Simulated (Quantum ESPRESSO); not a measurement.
# AlP (F-43m): a volume series of phonon spectra, part 4 of 8

Which modes of AlP drive its thermal expansion?

Experimental results on record:
- heat capacity C_P per formula unit 42 J/mol/K and bulk modulus 86 GPa near room temperature (given in “High-Throughput Prediction of Finite-Temperature Properties using the Quasi-Harmonic Approximation”, 2016, arXiv:1603.06924)

Quantum ESPRESSO 7.5; DFT LDA, scalar-relativistic, plane waves, GBRV ultrasoft pseudopotentials.

So far. Step 3 (Finding the static equilibrium): After the last step pw.x solved the final cell once more on a basis chosen for it, which moves the energy without moving the atoms. Step 4 (Self-consistent run): On a basis chosen for the relaxed cell the pressure is 0.005 GPa, small enough for phonons.

The database entry behind the starting cell differs from later determinations by our own check (0.1 to 0.3 % short, probably kX units), so it need not match the best structure at ambient conditions.

## (5) Born charges and dielectric tensor

In a polar crystal the Born charges and ε∞ give the long-range dipole term that a finite supercell misses. They are those of this k-mesh and were not tested on a denser one; where the gap is small they converge slowly, and the LO modes with them.

File ph.in:

```
phonons
 &inputph
    prefix='x',
    outdir='./tmp',
    fildyn='x.dyn',
    tr2_ph=1.0d-18,
    epsil=.true.,
 /
0.000000000 0.000000000 0.000000000
```

File scf.in:

```
 &control
    calculation='scf',
    prefix='x',
    outdir='./tmp',
    pseudo_dir='./pseudo',
    tprnfor=.true.,
    tstress=.true.,
 /
 &system
    ibrav=0,
    nat=2,
    ntyp=2,
    ecutwfc=30.0,
    ecutrho=180.0,
    occupations='fixed',
    nbnd=6,
 /
 &electrons
    conv_thr=1.0d-12,
    mixing_beta=0.7,
    electron_maxstep=100,
 /
ATOMIC_SPECIES
 Al     26.9815  Al.upf
 P      30.9738  P.upf
CELL_PARAMETERS angstrom
     0.000000000    2.716280753    2.716280753
     2.716280753    0.000000000    2.716280753
     2.716280753    2.716280753    0.000000000
ATOMIC_POSITIONS crystal
 Al     0.000000000   0.000000000   0.000000000
 P      0.250000000   0.250000000   0.250000000
K_POINTS automatic
 8 8 8 0 0 0
```

The run is started by

```sh
OMP_NUM_THREADS=1 mpirun -n 8 ph.x -nk 8 -in ph.in > ph.out
```

What it wrote:

```text
[banner, memory and clock lines left out]
Program PHONON v.7.5

     ./tmp/x.save/

     IMPORTANT: XC functional enforced from input :
     Exchange-correlation= PZ
                           (   1   1   0   0   0   0   0)
     Any further DFT definition will be discarded
     Please, verify this is what you really want

     G-vector sticks info

     Reading collected, re-writing distributed wavefunctions in ./tmp/

     Number and degeneracy of irreps per q-point
       N         xq(1)         xq(2)         xq(3)   N irreps
       1   0.000000000   0.000000000   0.000000000       2
        3   3

     Calculation of q =    0.0000000   0.0000000   0.0000000

     phonons

     bravais-lattice index     =            0
     lattice parameter (alat)  =       7.2592  a.u.
     unit-cell volume          =     270.4896 (a.u.)^3
     number of atoms/cell      =            2
     number of atomic types    =            2
     kinetic-energy cut-off    =      30.0000  Ry
     charge density cut-off    =     180.0000  Ry
     convergence threshold     =      1.0E-18
     beta                      =       0.7000
     number of iterations used =            4
     Exchange-correlation= PZ
                           (   1   1   0   0   0   0   0)

     celldm(1)=    7.25920  celldm(2)=    0.00000  celldm(3)=    0.00000
     celldm(4)=    0.00000  celldm(5)=    0.00000  celldm(6)=    0.00000

     crystal axes: (cart. coord. in units of alat)
               a(1) = (  0.0000  0.7071  0.7071 )
               a(2) = (  0.7071  0.0000  0.7071 )
               a(3) = (  0.7071  0.7071  0.0000 )

     reciprocal axes: (cart. coord. in units 2 pi/alat)
               b(1) = ( -0.7071  0.7071  0.7071 )
               b(2) = (  0.7071 -0.7071  0.7071 )
               b(3) = (  0.7071  0.7071 -0.7071 )

     Atoms inside the unit cell:

     Cartesian axes

     site n.  atom      mass           positions (alat units)
        1  Al     26.9815   tau(    1) = (    0.00000    0.00000    0.00000  )
        2  P      30.9738   tau(    2) = (    0.35355    0.35355    0.35355  )

     Computing dynamical matrix for
                    q = (   0.0000000   0.0000000   0.0000000 )

     25 Sym.Ops. (with q -> -q+G )

     G cutoff =  240.2646  (  11017 G-vectors)     FFT grid: ( 32, 32, 32)
     G cutoff =  160.1764  (   5985 G-vectors)  smooth grid: ( 25, 25, 25)
     number of k points=    29
                       cart. coord. in units 2pi/alat
        k(    1) = (   0.0000000   0.0000000   0.0000000), wk =   0.0039062
        k(    2) = (   0.0883883   0.0883883  -0.0883883), wk =   0.0312500
        k(    3) = (   0.1767767   0.1767767  -0.1767767), wk =   0.0312500
        k(    4) = (   0.2651650   0.2651650  -0.2651650), wk =   0.0312500
        k(    5) = (  -0.3535534  -0.3535534   0.3535534), wk =   0.0156250
        k(    6) = (   0.1767767   0.0000000   0.0000000), wk =   0.0234375
        k(    7) = (   0.2651650   0.0883883  -0.0883883), wk =   0.0937500
        k(    8) = (   0.3535534   0.1767767  -0.1767767), wk =   0.0937500
        k(    9) = (  -0.2651650  -0.4419417   0.4419417), wk =   0.0937500
        k(   10) = (  -0.1767767  -0.3535534   0.3535534), wk =   0.0937500
        k(   11) = (  -0.0883883  -0.2651650   0.2651650), wk =   0.0937500
        k(   12) = (   0.0000000  -0.1767767   0.1767767), wk =   0.0468750
        k(   13) = (   0.3535534   0.0000000   0.0000000), wk =   0.0234375
        k(   14) = (   0.4419417   0.0883883  -0.0883883), wk =   0.0937500
        k(   15) = (  -0.1767767  -0.5303301   0.5303301), wk =   0.0937500
        k(   16) = (  -0.0883883  -0.4419417   0.4419417), wk =   0.0937500
[...]
k(   22) = (   0.3535534   0.1767767   0.0000000), wk =   0.0937500
        k(   23) = (  -0.2651650  -0.4419417   0.6187184), wk =   0.1875000
        k(   24) = (  -0.1767767  -0.3535534   0.5303301), wk =   0.0937500
        k(   25) = (  -0.1767767  -0.5303301   0.7071068), wk =   0.0937500
        k(   26) = (  -0.0883883  -0.4419417   0.6187184), wk =   0.1875000
        k(   27) = (   0.0000000  -0.3535534   0.5303301), wk =   0.0937500
        k(   28) = (  -0.7071068   0.1767767  -0.0000000), wk =   0.0468750
        k(   29) = (  -0.7071068   0.3535534   0.0000000), wk =   0.0234375

     PseudoPot. # 1 for Al read from file:
     ./pseudo/Al.upf
     Pseudo is Ultrasoft + core correction, Zval =  3.0
     Using radial grid of  893 points,  3 beta functions with:
                l(1) =   0
                l(2) =   1
                l(3) =   2
     Q(r) pseudized with  8 coefficients,  rinner =    0.900   0.900   0.900
                                                       0.900   0.900

     PseudoPot. # 2 for P  read from file:
     ./pseudo/P.upf
     Pseudo is Ultrasoft + core correction, Zval =  5.0
     Using radial grid of  903 points,  6 beta functions with:
                l(1) =   0
                l(2) =   0
                l(3) =   1
                l(4) =   1
                l(5) =   2
                l(6) =   2
     Q(r) pseudized with  8 coefficients,  rinner =    1.300   1.300   1.300
                                                       1.300   1.300

     Mode symmetry, T_d (-43m)  point group:

     Electric field:
     Dielectric constant
     Born effective charges as d Force / d E

     Atomic displacements:
     There are    2 irreducible representations

     Representation     1      3 modes -  To be done

     Representation     2      3 modes -  To be done

     Alpha used in Ewald sum =   1.9000

     Electric Fields Calculation

      thresh= 1.000E-02 alpha_mix =  0.700 |ddv_scf|^2 =  5.994E-07

      thresh= 7.742E-05 alpha_mix =  0.700 |ddv_scf|^2 =  4.690E-08

      thresh= 2.166E-05 alpha_mix =  0.700 |ddv_scf|^2 =  2.674E-10

      thresh= 1.635E-06 alpha_mix =  0.700 |ddv_scf|^2 =  1.414E-12

      thresh= 1.189E-07 alpha_mix =  0.700 |ddv_scf|^2 =  2.662E-14

      thresh= 1.631E-08 alpha_mix =  0.700 |ddv_scf|^2 =  7.690E-17

      thresh= 8.769E-10 alpha_mix =  0.700 |ddv_scf|^2 =  4.669E-19

     End of electric fields calculation

          Dielectric constant in cartesian axis

          (       8.627847680       0.000000000       0.000000000 )
          (       0.000000000       8.627847680       0.000000000 )
          (       0.000000000       0.000000000       8.627847680 )

          Effective charges (d Force / dE) in cartesian axis without acoustic sum rule applied (asr)

           atom    1  Al    Mean Z*:        2.19826
      Ex  (        2.19826        0.00000        0.00000 )
      Ey  (        0.00000        2.19826       -0.00000 )
      Ez  (       -0.00000        0.00000        2.19826 )
           atom    2  P     Mean Z*:       -2.25081
      Ex  (       -2.25081        0.00000        0.00000 )
      Ey  (        0.00000       -2.25081       -0.00000 )
      Ez  (       -0.00000        0.00000       -2.25081 )

          Effective charges Sum: Mean:       -0.05255
             -0.05255        0.00000       -0.00000
              0.00000       -0.05255        0.00000
              0.00000       -0.00000       -0.05255

          Effective charges (d Force / dE) in cartesian axis with asr applied:
           atom    1  Al    Mean Z*:        2.22454
      E*x (        2.22454       -0.00000       -0.00000 )
      E*y (       -0.00000        2.22454        0.00000 )
      E*z (        0.00000       -0.00000        2.22454 )
           atom    2  P     Mean Z*:       -2.22454
      E*x (       -2.22454        0.00000        0.00000 )
      E*y (        0.00000       -2.22454       -0.00000 )
      E*z (       -0.00000        0.00000       -2.22454 )

     Representation #   1 modes #   1   2   3

     Self-consistent Calculation

      thresh= 1.000E-02 alpha_mix =  0.700 |ddv_scf|^2 =  1.318E-07

      thresh= 3.630E-05 alpha_mix =  0.700 |ddv_scf|^2 =  1.010E-08

      thresh= 1.005E-05 alpha_mix =  0.700 |ddv_scf|^2 =  1.888E-10

      thresh= 1.374E-06 alpha_mix =  0.700 |ddv_scf|^2 =  4.803E-13

      thresh= 6.930E-08 alpha_mix =  0.700 |ddv_scf|^2 =  1.495E-14

      thresh= 1.223E-08 alpha_mix =  0.700 |ddv_scf|^2 =  4.473E-17

      thresh= 6.688E-10 alpha_mix =  0.700 |ddv_scf|^2 =  7.996E-19

     End of self-consistent calculation

     Convergence has been achieved

     Representation #   2 modes #   4   5   6

     Self-consistent Calculation

      thresh= 1.000E-02 alpha_mix =  0.700 |ddv_scf|^2 =  1.423E-08

      thresh= 1.193E-05 alpha_mix =  0.700 |ddv_scf|^2 =  1.096E-09

      thresh= 3.311E-06 alpha_mix =  0.700 |ddv_scf|^2 =  2.617E-11

      thresh= 5.116E-07 alpha_mix =  0.700 |ddv_scf|^2 =  2.548E-13

      thresh= 5.048E-08 alpha_mix =  0.700 |ddv_scf|^2 =  6.437E-15

      thresh= 8.023E-09 alpha_mix =  0.700 |ddv_scf|^2 =  5.853E-17

      thresh= 7.651E-10 alpha_mix =  0.700 |ddv_scf|^2 =  6.824E-19

     End of self-consistent calculation

     Convergence has been achieved

     Number of q in the star =    1
     List of q in the star:
          1   0.000000000   0.000000000   0.000000000

          Dielectric constant in cartesian axis

          (       8.627847680       0.000000000       0.000000000 )
          (       0.000000000       8.627847680       0.000000000 )
          (       0.000000000       0.000000000       8.627847680 )

          Effective charges (d Force / dE) in cartesian axis without acoustic sum rule applied (asr)

           atom    1  Al    Mean Z*:        2.19826
      Ex  (        2.19826        0.00000        0.00000 )
      Ey  (        0.00000        2.19826       -0.00000 )
      Ez  (       -0.00000        0.00000        2.19826 )
           atom    2  P     Mean Z*:       -2.25081
      Ex  (       -2.25081        0.00000        0.00000 )
      Ey  (        0.00000       -2.25081       -0.00000 )
      Ez  (       -0.00000        0.00000       -2.25081 )

          Effective charges Sum: Mean:       -0.05255
             -0.05255        0.00000       -0.00000
              0.00000       -0.05255        0.00000
              0.00000       -0.00000       -0.05255

          Effective charges (d Force / dE) in cartesian axis with asr applied:
           atom    1  Al    Mean Z*:        2.22454
      E*x (        2.22454       -0.00000       -0.00000 )
      E*y (       -0.00000        2.22454        0.00000 )
      E*z (        0.00000       -0.00000        2.22454 )
           atom    2  P     Mean Z*:       -2.22454
      E*x (       -2.22454        0.00000        0.00000 )
      E*y (        0.00000       -2.22454       -0.00000 )
      E*z (       -0.00000        0.00000       -2.22454 )

     Diagonalizing the dynamical matrix

     q = (    0.000000000   0.000000000   0.000000000 )

 **************************************************************************
     freq (    1) =      -0.229904 [THz] =      -7.668780 [cm-1]
     freq (    2) =      -0.229904 [THz] =      -7.668780 [cm-1]
     freq (    3) =      -0.229904 [THz] =      -7.668780 [cm-1]
     freq (    4) =      13.236691 [THz] =     441.528486 [cm-1]
     freq (    5) =      13.236691 [THz] =     441.528486 [cm-1]
     freq (    6) =      13.236691 [THz] =     441.528486 [cm-1]
 **************************************************************************

     Mode symmetry, T_d (-43m)  point group:

     freq (   1-   3) =         -7.7  [cm-1]   --> T_2  G_15 P_4   I+R
     freq (   4-   6) =        441.5  [cm-1]   --> T_2  G_15 P_4   I+R
```

Run time: 10 s. Hardware: 8 MPI ranks of Arm Neoverse V1, shared host.

Numbers from this step:

- Γ frequencies: -7.67, -7.67, -7.67, 441.5, 441.5, 441.5 cm⁻¹ (negative: imaginary)
- Γ symmetry: T_2 G_15 P_4 I+R, T_2 G_15 P_4 I+R, T_2 G_15 P_4 I+R, T_2 G_15 P_4 I+R, T_2 G_15 P_4 I+R, T_2 G_15 P_4 I+R

ε∞:

```
8.63 0.00 0.00
0.00 8.63 0.00
0.00 0.00 8.63
```

Born charge (rows field, columns displacement), before the sum rule (e), principal values of the symmetric part by kind of site:

| atom | atoms with these values | low | middle | high | mean |
| --- | --- | --- | --- | --- | --- |
| Al1 | 1 | 2.20 | 2.20 | 2.20 | 2.20 |
| P2 | 1 | -2.25 | -2.25 | -2.25 | -2.25 |

In full for P2:

```
-2.25  0.00  0.00
 0.00 -2.25  0.00
 0.00  0.00 -2.25
```

The Born charges sum to zero within 0.053 e; the rest is removed before use. Acoustic frequencies in this log differ from zero by the error of the sum rule, which ph.x does not impose.

(Part 4 of 8 ends here.)

[Logs are printed without paths, hosts, clocks, repeated set-up lines and the standing remarks that a program may print on its own settings, such as how far it seeks lower states.]

[Hosts, paths, dates, database ids (printed as entryN), source tags and the programs' standing remarks are cut or masked in the printed files.]

[A step with changed settings may run another functional than the one named; its input shows which.]

[Of the runs on displaced cells, only some may be shown.]
